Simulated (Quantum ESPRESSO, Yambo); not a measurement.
# InP (F-43m): Bethe-Salpeter spectra with Yambo, part 3 of 3

Wanted: excitons and ε₂ of InP (F-43m), with cost.

Quantum ESPRESSO 7.5 and Yambo 5.3.0; PBE and many-body steps on it, plane waves. Known limits of the many-body steps: not at the basis limit; mesh may overstate the screening; no spin-orbit coupling; coarse k mesh; bindings not settled in the k mesh.

So far. Step 9 (Finite momentum (q 3)): The lowest state lies at 2.126 eV.

### Step 12. Empty states on the mesh, 6×6×6 mesh, 66 bands

This step: Quantum ESPRESSO 7.5; DFT, PBE, plane waves, norm-conserving pseudopotentials.

pw.in reads:

```
&control
  calculation = 'nscf'
  prefix = 'x'
  outdir = 'o'
  pseudo_dir = 'pseudo'
/
&system
  ibrav = 0
  nat = 2
  ntyp = 2
  ecutwfc = 80.0
  nbnd = 66
  force_symmorphic = .true.
/
&electrons
  conv_thr = 1e-9
  electron_maxstep = 80
  diago_full_acc = .true.
  diago_thr_init = 5e-6
/
ATOMIC_SPECIES
  In 114.82 In.upf
  P 30.974 P.upf
CELL_PARAMETERS angstrom
  -0.0000000000 2.9343500000 2.9343500000
  2.9343500000 -0.0000000000 2.9343500000
  2.9343500000 2.9343500000 -0.0000000000
ATOMIC_POSITIONS crystal
  In 0.0000000000 0.0000000000 0.0000000000
  P 0.2500000000 0.2500000000 0.2500000000
K_POINTS automatic
  6 6 6 0 0 0
```

On the command line:

```sh
$ OMP_NUM_THREADS=1 mpirun -n 8 pw.x -nk 4 -in pw.in > pw.out
```

Log:

```text
[banner, memory and clock lines left out]
Program PWSCF v.7.5 starts

     Atomic positions and unit cell read from directory:
     o/x.save/

     Message from routine setup:
     using ibrav=0 with symmetry is DISCOURAGED, use correct ibrav instead

     bravais-lattice index     =            0
     lattice parameter (alat)  =       7.8420  a.u.
     unit-cell volume          =     341.0062 (a.u.)^3
     number of atoms/cell      =            2
     number of atomic types    =            2
     number of electrons       =        26.00
[...]
55.5299  55.5299

          k = 0.1179 0.1179-0.1179 (  4101 PWs)   bands (ev):

[...]
58.7174  58.7174

          k = 0.2357 0.2357-0.2357 (  4128 PWs)   bands (ev):

[...]
47.7191  48.2397  48.2397  49.9370  51.6406  51.6406  52.9733  52.9733
    52.9878  54.9618  55.8279  55.8279  57.1435  58.3872  58.3872  59.3549
    59.6196  59.6196

          k =-0.3536-0.3536 0.3536 (  4140 PWs)   bands (ev):

     [... further k-points ...]

     highest occupied, lowest unoccupied level (ev):     8.2604    8.9469

     XML data file, pseudopotentials, collected wavefunctions
```

It took 28 s on 8 MPI ranks of Intel Xeon 6975P-C (Granite Rapids), shared host; peak memory 0.51 GiB.

Numbers from this step:

```yaml
gap: 0.6864 eV
k_of_the_valence_top: 0, 0, 0
k_of_the_conduction_bottom: 0, 0, 0
least_direct_gap: 0.6864 eV
k_points_computed: 16
lowest_point_of_the_top_converged_band_above_the_valence_top: 47.27 eV
```

On this mesh the gap is 0.686 eV.

### Step 13. Conversion and set-up

This step: Yambo 5.3.0; conversion and set-up on PBE, plane waves, norm-conserving pseudopotentials.

On the command line:

```sh
$ (cd o/x.save; p2y > p2y.log; mv SAVE ../..); yambo > setup.log
```

Log:

```text
 Yambo, version 5.3.0

 [02] CORE Variables Setup
 =========================

  [02.01] Unit cells
  ==================

  Cell kind             :  FCC
  Atoms in the cell     :  In  P
  number of In atoms    :  1
  number of P  atoms    :  1

  List of atomic masses
  Mass of In    :  114.8200
  Mass of P     :  30.97400

  List of atomic coordinates    : [cc]
  In1       :  0.000000  0.000000  0.000000  order 1
  P1       :  2.772559  2.772559  2.772559  order 2

  Alat factors          :  5.545118  5.545118  5.545118 [a.u.]
  Direct lattice volume :  341.0062 [a.u.]
[...]
Q [ 1]         [rlu]:  0.000000  0.000000  0.000000
 Q [ 2]         [rlu]:  0.58858E-17  0.58858E-17  0.16667
 Q [ 3]         [rlu]:  0.11772E-16  0.11772E-16  0.33333
[...]
Q [ 8]         [rlu]: -0.18451E-16  0.16667     -0.33333
 Q [ 9]         [rlu]: -0.11772E-16  0.16667     -0.16667
 Q [10]         [rlu]:  0.27102E-17  0.33333      0.33333
     [... 4 further rows ...]
 Q [15]         [rlu]:  0.166667  0.333333 -0.333333
 Q [16]         [rlu]:  0.166667 -0.500000 -0.333333

  [03.01] X indexes
  =================

   [03.01.01] Sigma indexes
   ========================

 [06] Game Over & Game summary
```

### Step 14. k mesh (6×6×6)

This step: Bethe-Salpeter equation on PBE with a scissors shift, plane waves, norm-conserving pseudopotentials.

bse11.in reads:

```
optics
bss
bse
em1s
dipoles
rim_cut
RandQpts= 1000000
RandGvec= 1 RL
Chimod= "HARTREE"
BSKmod= "SEX"
BSEmod= "resonant"
BSSmod= "d"
BSENGexx= 30 Ry
BSENGBlk= 4 Ry
% BSEQptR
 1 | 1 |
%
% BSEBands
 11 | 18 |
%
% BEnRange
 0 | 4 | eV
%
% BDmRange
 0.1 | 0.1 | eV
%
BEnSteps= 81
% BLongDir
 1 | 0 | 0 |
%
% BndsRnXs
 1 | 66 |
%
NGsBlkXs= 4 Ry
% LongDrXs
 1 | 1 | 1 |
%
% KfnQP_E
 0.696 | 1.0 | 1.0 |
%
WRbsWF
```

On the command line:

```sh
$ OMP_NUM_THREADS=1 mpirun -n 8 yambo -F bse11.in -J bse11 -C bse11 > bse11.log
```

Log:

```text
 Yambo, version 5.3.0

 [02] CORE Variables Setup
 =========================

  [... cell, symmetries and grids as in the set-up ...]

  [02.05] Energies & Occupations
  ==============================

  [X] === General ===
  [X] Electronic Temperature                        :  0.000000  0.000000 [eV K]
  [X] Bosonic    Temperature                        :  0.000000  0.000000 [eV K]
  [X] Finite Temperature mode                       : no
  [X] El. density                                   :  0.51453E+24 [cm-3]
[...]
==========================================================

   [BSE] Exchange components :   965
   [BSE] Correlation components :   65  283

    [08.01.05.01] Screened interaction header I/O
    =============================================

    [08.01.05.02] Main kernel loop
    ==============================

    [08.01.05.03] Wave-Function Phases
    ==================================

    [BSE] WF phases found       :  66.76432 [o/o]

   [08.01.06] BSE solver(s) @q1
   ============================

   [SLK-Digonalization]  Pools        :  2
   [SLK-Digonalization]  BLACS grid   :  2  2

   [08.01.07] Diago Solver @q1
   ===========================

 [11] Game Over & Game summary
```

This step gave:

```yaml
transitions_in_the_window: 3240
direct_gap_of_the_transition_levels: 1.382 eV
lowest_state: 1.307 eV
first_strong_exciton_over_a_fiftieth_of_the_strongest_listed: 1.307 eV
binding_of_the_lowest_state_below_the_direct_gap: 0.07585 eV
coulomb_term_of_one_mesh_cell: 0.09232 eV
```

The binding is 0.82 times the screened Coulomb term of one mesh cell (0.09 eV), so it is not shown settled.

The lowest state lies at 1.307 eV, 0.076 eV under the direct gap.

The window of bands is narrower than in the first exciton run, so this row is not like for like with it.

The program warns that the window of bands cuts a degenerate level, which breaks the symmetry of states and spectrum.

### Step 15. The runs together

| run | mesh | transitions | broadening (eV) | direct gap (eV) | lowest state (eV) | binding (eV) | mesh cell's term (eV) | tallest peak (eV) | height |
| --- | --- | --- | --- | --- | --- | --- | --- | --- | --- |
| excitons | 4×4×4 | 1344 | 0.1 | 1.382 | 1.338 | 0.044 | 0.064 | 1.35 | 124 |
| triplet (no exchange term) | 4×4×4 | 960 | 0.1 | 1.382 | 1.312 | 0.070 | 0.064 | - | - |
| beyond Tamm-Dancoff | 4×4×4 | 960 | 0.1 | 1.382 | 1.337 | 0.046 | 0.064 | 1.35 | 121 |
| finite momentum (q 2) | 4×4×4 | 960 | 0.1 | - | 1.891 | - | - | 3.85 | 4.02 |
| finite momentum (q 3) | 4×4×4 | 960 | 0.1 | - | 2.126 | - | - | - | - |
| RPA with local fields (no direct term) | 4×4×4 | 1344 | 0.1 | 1.382 | - | - | - | 1.40 | 108 |
| k mesh (6×6×6) | 6×6×6 | 3240 | 0.1 | 1.382 | 1.307 | 0.076 | 0.092 | 1.30 | 36.9 |

### Step 16. Results

```json
{
 "excitons": "lowest state 1.338 eV (not settled in the k mesh)",
 "triplet (no exchange term)": "lowest state 1.312 eV (not settled in the k mesh)",
 "beyond Tamm-Dancoff": "lowest state 1.337 eV (not settled in the k mesh)",
 "finite momentum (q 2)": "lowest state 1.891 eV (not settled in the k mesh)",
 "finite momentum (q 3)": "lowest state 2.126 eV (not settled in the k mesh)",
 "RPA with local fields (no direct term)": "tallest peak 1.4 eV",
 "k mesh (6×6×6)": "lowest state 1.307 eV (not settled in the k mesh)"
}
```

What this shows: On the 4×4×4 mesh the lowest exciton lies at 1.338 eV, 0.044 eV below the direct gap; one cell of the mesh carries a screened Coulomb term of 0.06 eV, so this binding is not shown settled. Triplet (no exchange term), against «excitons (4×4×4)»: the lowest state moves by −0.026 eV (keys changed: BSEBands, BSENGexx, BEnRange, BEnSteps and the band window). Triplets are dark. Beyond Tamm-Dancoff, against «excitons (4×4×4)»: the lowest state stays within 0.01 eV (keys changed: BSEBands, BSEmod, BEnRange, BEnSteps and the band window). Finite momentum (q 2), against «excitons (4×4×4)»: the lowest state moves by +0.553 eV (keys changed: BSEBands, BSEQptR, BEnRange, BEnSteps and the band window). Finite momentum (q 3), against «excitons (4×4×4)»: the lowest state moves by +0.788 eV (keys changed: BSEBands, BSEQptR, BEnRange, BEnSteps and the band window). RPA with local fields (no direct term), against «excitons (4×4×4)»: the tallest peak goes from 1.35 eV to 1.40 eV (keys changed: BSKmod, BSSmod and BSHayTrs). k mesh (6×6×6), against «excitons (4×4×4)»: the lowest state moves by −0.032 eV (keys changed: BndsRnXs, NGsBlkXs, BSEBands, BSENGBlk, BEnRange, BEnSteps, the mesh and the band window). A rigid shift treats all transitions alike. In the G0W0 table the openings from the upper filled bands to the empty bands at the same k run from +0.70 to +0.81 eV (median +0.75), where the shift is +0.70 eV, so peaks stand off by such differences. Lines within a few meV of each other can be one level split by numerical noise, or distinct levels. Screening is static and electronic alone, and only transitions inside the band window count. The 4×4×4 mesh is coarse for this cell, which bears on the long-range parts of exchange and screening. The RPA ε∞ on this mesh reaches over 25; with a narrow direct gap a coarse mesh can overstate it, and the correction is then too small. The many-body steps are scalar-relativistic: spin-orbit coupling is not in them.

[Paths, hosts, dates, memory and timing lines, banners, echoed tables and standing remarks are left out of the program output.]

[Logs are printed without paths, hosts, clocks, repeated set-up lines and the standing remarks that a program may print on its own settings, such as how far it seeks lower states.]

[Runs of the session that timed out or met a known fault of the program may be left out.]

[Hosts, paths, dates, database ids (printed as entryN), source tags and the programs' standing remarks are cut or masked in the printed files.]
